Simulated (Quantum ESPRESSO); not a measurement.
# Angle-resolved view of monolayer T-PtS2

Aim: the bands that angle-resolved photoemission would see on monolayer T-PtS2, and the vacuum level. Spin–orbit coupling is left out of the bands unless a step names it.

Calculated with Quantum ESPRESSO 7.5; DFT, PBEsol, plane waves, ultrasoft GBRV pseudopotentials, scalar-relativistic.

## (1) The starting structure

The cell holds 3 atoms: 2 S and 1 Pt. Cell: a = 3.543 Å, b = 3.543 Å, c = 17.288 Å, α = 90.0°, β = 90.0°, γ = 120.0°. It derives from PtS2. How the cell was made: sheets cut from a layered crystal; 1 sheet; biaxial strain (%): 0. Regions: L1, 1 atom (1 S); L2, 1 atom (1 Pt); L3, 1 atom (1 S). Vacuum lies along c.

## (2) Relaxing the atoms

The cut or typed positions aren't at rest, and spectra shift with geometry, so the relaxation comes first. A dispersion term is on.

relax.in reads:

```
&control
  calculation = 'relax'
  prefix = 'pes'
  outdir = './tmp'
  pseudo_dir = './pp'
  tprnfor = .true.
  nstep = 45
  forc_conv_thr = 0.00117
/
&system
  ibrav = 0
  nat = 3
  ntyp = 2
  ecutwfc = 40.0
  ecutrho = 200.0
  occupations = 'smearing'
  nbnd = 22
  smearing = 'fd'
  degauss = 0.00147
  vdw_corr = 'dft-d3'
  dftd3_version = 4
/
&electrons
  conv_thr = 1.8e-08
  mixing_beta = 0.3
  electron_maxstep = 120
  mixing_mode = 'local-TF'
/
&ions
/
ATOMIC_SPECIES
S 32.0600 s_pbesol_v1.4.uspp.F.UPF
Pt 195.0840 pt_pbesol_v1.4.uspp.F.UPF
CELL_PARAMETERS angstrom
 3.543200000 0.000000000 0.000000000
 -1.771600000 3.068501211 0.000000000
 0.000000000 0.000000000 17.287615200
ATOMIC_POSITIONS crystal
S 0.333333333 0.666666667 0.566163412
Pt 0.000000000 0.000000000 0.500000000
S 0.666666667 0.333333333 0.433836588
K_POINTS automatic
6 6 1 0 0 0
```

Launch:

```bash
OMP_NUM_THREADS=1 mpirun -n 4 pw.x -nk 4 -in relax.in > relax.out
```

What it wrote:

```text
Program PWSCF v.7.5 starts

     This program is part of the open-source Quantum ESPRESSO suite
     for quantum simulation of materials; please cite
         "P. Giannozzi et al., J. Phys.:Condens. Matter 21 395502 (2009);
         "P. Giannozzi et al., J. Phys.:Condens. Matter 29 465901 (2017);
         "P. Giannozzi et al., J. Chem. Phys. 152 154105 (2020);
          URL
     in publications or presentations arising from this work. More details at

     Parallel version (MPI & OpenMP), running on       4 processor cores
     Number of MPI processes:                 4
     Threads/MPI process:                     1

     MPI processes distributed on     1 nodes
     69626 MiB available memory on the printing compute node when the environment starts

     Current dimensions of program PWSCF are:
     Max number of different atomic species (ntypx) = 10
     Max number of k-points (npk) =  40000
     Max angular momentum in pseudopotentials (lmaxx) =  4
     Message from routine setup:
     using ibrav=0 with symmetry is DISCOURAGED, use correct ibrav instead

     K-points division:     npool     =       4
     Subspace diagonalization in iterative solution of the eigenvalue problem:
     a serial algorithm will be used

     G-vector sticks info
     --------------------
     sticks:   dense  smooth     PW     G-vecs:    dense   smooth      PW
     Sum         613     499    151                60507    43457    7219

     Using Slab Decomposition

     bravais-lattice index     =            0
     lattice parameter (alat)  =       6.6957  a.u.
     unit-cell volume          =    1268.3925 (a.u.)^3
     number of atoms/cell      =            3
     number of atomic types    =            2
     number of electrons       =        28.00
     number of Kohn-Sham states=           22
     kinetic-energy cutoff     =      40.0000  Ry
     charge density cutoff     =     200.0000  Ry
     scf convergence threshold =      1.8E-08
     mixing beta               =       0.3000
     number of iterations used =            8  local-TF  mixing
     energy convergence thresh.=      1.0E-04
     force convergence thresh. =      1.2E-03
     Exchange-correlation= SLA  PW   PSX  PSC
                           (   1   4  10   8   0   0   0)
     nstep                     =           45

     celldm(1)=   6.695678  celldm(2)=   0.000000  celldm(3)=   0.000000
     celldm(4)=   0.000000  celldm(5)=   0.000000  celldm(6)=   0.000000

     crystal axes: (cart. coord. in units of alat)
               a(1) = (   1.000000   0.000000   0.000000 )
               a(2) = (  -0.500000   0.866025   0.000000 )
               a(3) = (   0.000000   0.000000   4.879097 )

     reciprocal axes: (cart. coord. in units 2 pi/alat)
               b(1) = (  1.000000  0.577350 -0.000000 )
               b(2) = (  0.000000  1.154701  0.000000 )
               b(3) = (  0.000000 -0.000000  0.204956 )

     PseudoPot. # 1 for S  read from file:
     ./pp/s_pbesol_v1.4.uspp.F.UPF
     Pseudo is Ultrasoft + core correction, Zval =  6.0
     Generated by new atomic code, or converted to UPF format
     Using radial grid of  907 points,  6 beta functions with:
                l(1) =   0
                l(2) =   0
                l(3) =   1
                l(4) =   1
                l(5) =   2
                l(6) =   2
     Q(r) pseudized with  8 coefficients,  rinner =    1.300   1.300   1.300
                                                       1.300   1.300

     PseudoPot. # 2 for Pt read from file:
     ./pp/pt_pbesol_v1.4.uspp.F.UPF
     Pseudo is Ultrasoft + core correction, Zval = 16.0
     Generated by new atomic code, or converted to UPF format
     Using radial grid of  985 points,  6 beta functions with:
                l(1) =   0
                l(2) =   0
                l(3) =   1
                l(4) =   1
                l(5) =   2
                l(6) =   2
     Q(r) pseudized with  8 coefficients,  rinner =    1.300   1.300   1.300
                                                       1.300   1.300

     atomic species   valence    mass     pseudopotential
     S                 6.00    32.06000     S ( 1.00)
     Pt               16.00   195.08400     Pt( 1.00)

     12 Sym. Ops., with inversion, found

   Cartesian axes

     site n.     atom                  positions (alat units)
         1        S      tau(   1) = (  -0.0000000   0.5773503   2.7623660  )
         2        Pt     tau(   2) = (   0.0000000   0.0000000   2.4395483  )
         3        S      tau(   3) = (   0.5000000   0.2886751   2.1167306  )

     --------------------------------------------
     DFT-D3 Dispersion Correction (3-body terms):
     --------------------------------------------
       Reference C6 values for interpolation:

         atom   Coordination number   C6
         S          0.000           268.01
         S          0.995           261.99
         S          1.990           251.62
         Pt         0.000           782.29
         Pt         1.919           692.72
         Pt         6.667           673.75

       Values used:

         atom   Coordination number  R0_AB[au]  C6      C8
         S          3.497            3.128    251.62  12327.25
         Pt         6.311            3.168    673.75  70061.90
         S          3.497            3.128    251.62  12327.25

         Molecular C6 ( Ry / a.u.^6 ) =      3322.79

     number of k points=     7  Fermi-Dirac smearing, width (Ry)=  0.0015
                       cart. coord. in units 2pi/alat
        k(    1) = (   0.0000000   0.0000000   0.0000000), wk =   0.0555556
        k(    2) = (   0.0000000   0.1924501   0.0000000), wk =   0.3333333
        k(    3) = (   0.0000000   0.3849002   0.0000000), wk =   0.3333333
        k(    4) = (   0.0000000  -0.5773503   0.0000000), wk =   0.1666667
        k(    5) = (   0.1666667   0.2886751   0.0000000), wk =   0.3333333
        k(    6) = (   0.1666667   0.4811252   0.0000000), wk =   0.6666667
        k(    7) = (   0.3333333   0.5773503   0.0000000), wk =   0.1111111

     Dense  grid:    60507 G-vectors     FFT dimensions: (  32,  32, 150)

     Smooth grid:    43457 G-vectors     FFT dimensions: (  27,  27, 135)

     Estimated max dynamical RAM per process >      93.94 MB

     Estimated total dynamical RAM >     331.44 MB

     Initial potential from superposition of free atoms

     starting charge      27.4999, renormalised to      28.0000

     negative rho (up, down):  1.787E-01 0.000E+00
     Starting wfcs are   20 randomized atomic wfcs +    2 random wfcs

     total cpu time spent up to now is        1.2 secs

[...]
k = 0.0000-0.5774 0.0000 (  5454 PWs)   bands (ev):

[...]
k = 0.1667 0.4811 0.0000 (  5418 PWs)   bands (ev):

[...]
k = 0.3333 0.5774 0.0000 (  5409 PWs)   bands (ev):

[...]
5.3531   7.3857   7.3857   7.7359   7.7520   8.5183

     the Fermi energy is    -0.2109 ev

!    total energy              =    -258.70635088 Ry
     estimated scf accuracy    <          2.7E-10 Ry
     smearing contrib. (-TS)   =      -0.00000000 Ry
     internal energy E=F+TS    =    -258.70635088 Ry

     The total energy is F=E-TS. E is the sum of the following terms:
     one-electron contribution =    -965.15523984 Ry
     hartree contribution      =     485.73732844 Ry
     xc contribution           =     -73.32913165 Ry
     ewald contribution        =     294.08504686 Ry
     DFT-D3 Dispersion         =      -0.04435470 Ry

     convergence has been achieved in  10 iterations

     negative rho (up, down):  1.685E-01 0.000E+00

     Forces acting on atoms (cartesian axes, Ry/au):

     atom    1 type  1   force =     0.00000000   -0.00000000    0.00028470
     atom    2 type  2   force =     0.00000000   -0.00000000    0.00000000
     atom    3 type  1   force =    -0.00000000   -0.00000000   -0.00028470

     Total force =     0.000403     Total SCF correction =     0.000015
     Energy error            =      6.6E-04 Ry
     Gradient error          =      2.8E-04 Ry/Bohr

     number of scf cycles    =   4
     number of bfgs steps    =   3

     energy             old  =    -258.7056912983 Ry
     energy             new  =    -258.7063508845 Ry

     CASE: energy            _new < energy            _old

     new trust radius        =       0.0010244281 bohr
     new conv_thr            =       0.0000000002 Ry

ATOMIC_POSITIONS (crystal)
S                0.3333333330        0.6666666670        0.5698561100
Pt               0.0000000000       -0.0000000000        0.5000000000
S                0.6666666670        0.3333333330        0.4301438900

     XML data file
     NEW-OLD atomic charge density approx. for the potential

     negative rho (up, down):  1.685E-01 0.000E+00

     total cpu time spent up to now is       51.9 secs

     per-process dynamical memory:    55.5 Mb

     Self-consistent Calculation

     iteration #  1     ecut=    40.00 Ry     beta= 0.30
     Davidson diagonalization with overlap
     ethr =  1.00E-06,  avg # of iterations =  2.0

     Threshold (ethr) on eigenvalues was too large:
     Diagonalizing with lowered threshold

     Davidson diagonalization with overlap
     ethr =  9.36E-10,  avg # of iterations =  4.6

     negative rho (up, down):  1.685E-01 0.000E+00

     total cpu time spent up to now is       53.2 secs

     total energy              =    -258.70635117 Ry
     estimated scf accuracy    <       0.00000004 Ry

     iteration #  2     ecut=    40.00 Ry     beta= 0.30
     Davidson diagonalization with overlap
     ethr =  1.59E-10,  avg # of iterations =  1.0

     negative rho (up, down):  1.685E-01 0.000E+00

     total cpu time spent up to now is       54.0 secs

     total energy              =    -258.70635117 Ry
     estimated scf accuracy    <       0.00000002 Ry

     iteration #  3     ecut=    40.00 Ry     beta= 0.30
     Davidson diagonalization with overlap
     ethr =  8.80E-11,  avg # of iterations =  2.0

     negative rho (up, down):  1.685E-01 0.000E+00

     total cpu time spent up to now is       54.8 secs

     total energy              =    -258.70635117 Ry
     estimated scf accuracy    <          1.3E-09 Ry

     iteration #  4     ecut=    40.00 Ry     beta= 0.30
     Davidson diagonalization with overlap
     ethr =  4.71E-12,  avg # of iterations =  3.7

     negative rho (up, down):  1.685E-01 0.000E+00

     total cpu time spent up to now is       55.7 secs

     total energy              =    -258.70635117 Ry
     estimated scf accuracy    <          2.8E-10 Ry

     iteration #  5     ecut=    40.00 Ry     beta= 0.30
     Davidson diagonalization with overlap
     ethr =  9.98E-13,  avg # of iterations =  2.1

     negative rho (up, down):  1.685E-01 0.000E+00

     total cpu time spent up to now is       56.3 secs

     End of self-consistent calculation

          k = 0.0000 0.0000 0.0000 (  5393 PWs)   bands (ev):

[...]
3.7678   4.0393   4.5809   4.6160   6.1078   6.4662

          k = 0.0000 0.1925 0.0000 (  5420 PWs)   bands (ev):

[...]
4.3772   4.6913   5.1675   5.2738   6.1561   6.7522

          k = 0.0000 0.3849 0.0000 (  5420 PWs)   bands (ev):

[...]
4.0306   5.6805   5.8765   6.1136   6.7972   7.5624

          k = 0.0000-0.5774 0.0000 (  5454 PWs)   bands (ev):

   -54.5774 -54.5606 -54.4391 -14.1716 -13.7663  -8.2318  -6.8175  -5.7998
    -5.5723  -3.9332  -3.8584  -3.7768  -3.3737  -3.0520   1.2733   1.4619
     3.9037   5.0086   6.8133   7.4626   7.9518   8.0331

          k = 0.1667 0.2887 0.0000 (  5401 PWs)   bands (ev):

   -54.5679 -54.5595 -54.4401 -14.9180 -13.6912  -7.1580  -7.0602  -6.3612
    -5.6160  -5.4866  -3.7904  -2.4644  -2.1503  -1.6176   0.4851   0.5616
     5.2161   5.3728   5.4668   6.2855   6.6675   7.2920

          k = 0.1667 0.4811 0.0000 (  5418 PWs)   bands (ev):

   -54.5745 -54.5634 -54.4390 -14.1504 -13.8093  -7.7267  -6.9457  -6.1323
    -5.4021  -5.2484  -3.8574  -3.6636  -2.9476  -2.1011   0.5650   1.0751
     4.6972   6.1765   6.7622   7.1403   7.6857   8.1843

          k = 0.3333 0.5774 0.0000 (  5409 PWs)   bands (ev):

   -54.5707 -54.5707 -54.4387 -13.8486 -13.8486  -7.2180  -7.0097  -7.0097
    -5.1771  -5.1771  -4.2435  -3.9655  -2.3823  -2.3823   0.5537   0.5537
     5.3502   7.3840   7.3840   7.7361   7.7533   8.5186

     the Fermi energy is    -0.2105 ev

!    total energy              =    -258.70635117 Ry
     estimated scf accuracy    <          1.4E-10 Ry
     smearing contrib. (-TS)   =      -0.00000000 Ry
     internal energy E=F+TS    =    -258.70635117 Ry

     The total energy is F=E-TS. E is the sum of the following terms:
     one-electron contribution =    -965.04063010 Ry
     hartree contribution      =     485.68091638 Ry
     xc contribution           =     -73.32835823 Ry
     ewald contribution        =     294.02607206 Ry
     DFT-D3 Dispersion         =      -0.04435128 Ry

     convergence has been achieved in   5 iterations

     negative rho (up, down):  1.685E-01 0.000E+00

     Forces acting on atoms (cartesian axes, Ry/au):

     atom    1 type  1   force =     0.00000000   -0.00000000   -0.00000074
     atom    2 type  2   force =     0.00000000    0.00000000    0.00000000
     atom    3 type  1   force =    -0.00000000    0.00000000    0.00000074

     Total force =     0.000001     Total SCF correction =     0.000016
     SCF correction compared to forces is large: reduce conv_thr to get better values
     Energy error            =      2.8E-07 Ry
     Gradient error          =      7.4E-07 Ry/Bohr

     bfgs converged in   5 scf cycles and   4 bfgs steps
     (criteria: energy <  1.0E-04 Ry, force <  1.2E-03 Ry/Bohr)

     End of BFGS Geometry Optimization

     Final energy             =    -258.7063511685 Ry

     File ./tmp/pes.bfgs deleted, as requested
Begin final coordinates

ATOMIC_POSITIONS (crystal)
S                0.3333333330        0.6666666670        0.5698561100
Pt               0.0000000000       -0.0000000000        0.5000000000
S                0.6666666670        0.3333333330        0.4301438900
End final coordinates

     XML data file, charge density, pseudopotentials, collected wavefunctions

     Called by init_run:

     Called by electrons:

     Called by c_bands:

     Called by *egterg:

     Called by h_psi:
                                        0.00s GPU  (     399 calls)

     General routines

     Parallel routines

=------------------------------------------------------------------------------=
   JOB DONE.
=------------------------------------------------------------------------------=
```

Run time: 57 s. Hardware: 4 MPI ranks of Intel Xeon Platinum 8375C at 2.90GHz (Ice Lake), shared host; 3.8 min of CPU time.

The steps of the relaxation:

```csv
step,energy less that of the first step (eV),largest force (eV/Å)
1,0.0000,0.8794
2,-0.0272,0.6234
3,-0.0465,0.3488
4,-0.0555,0.0073
5,-0.0555,0.0000
```

The atoms that moved most (Å):

```csv
atom,dx,dy,dz,length
S1,0.000,0.000,0.064,0.064
S3,0.000,0.000,-0.064,0.064
```

The relaxed structure:

```
CELL_PARAMETERS angstrom
3.54320 0.00000 0.00000
-1.77160 3.06850 0.00000
0.00000 0.00000 17.28762
ATOMIC_POSITIONS crystal
S 0.33333 0.66667 0.56986
Pt 0.00000 0.00000 0.50000
S 0.66667 0.33333 0.43014
```

A gap read on the k-mesh alone can miss the band edges.

Numbers from this step:

```
free energy       : -3519.8792 eV
Fermi energy      : -0.2105 eV
gap on the k-mesh : 2.055 eV
```

The relaxation ends 19 meV an atom lower, with a largest force of 1.9e-5 eV/Å.

[end of part 1 of 4]

[Logs are printed without paths, hosts, clocks, repeated set-up lines and the standing remarks that a program may print on its own settings, such as how far it seeks lower states.]

[Hosts, paths, dates, database ids (printed as entryN), source tags and the programs' standing remarks are cut or masked in the printed files.]

[Maps of the electrostatic potential energy from the unnamed code leave out the sawtooth potential of an applied field or a dipole correction, so their vacuum need not be flat; work functions include it.]
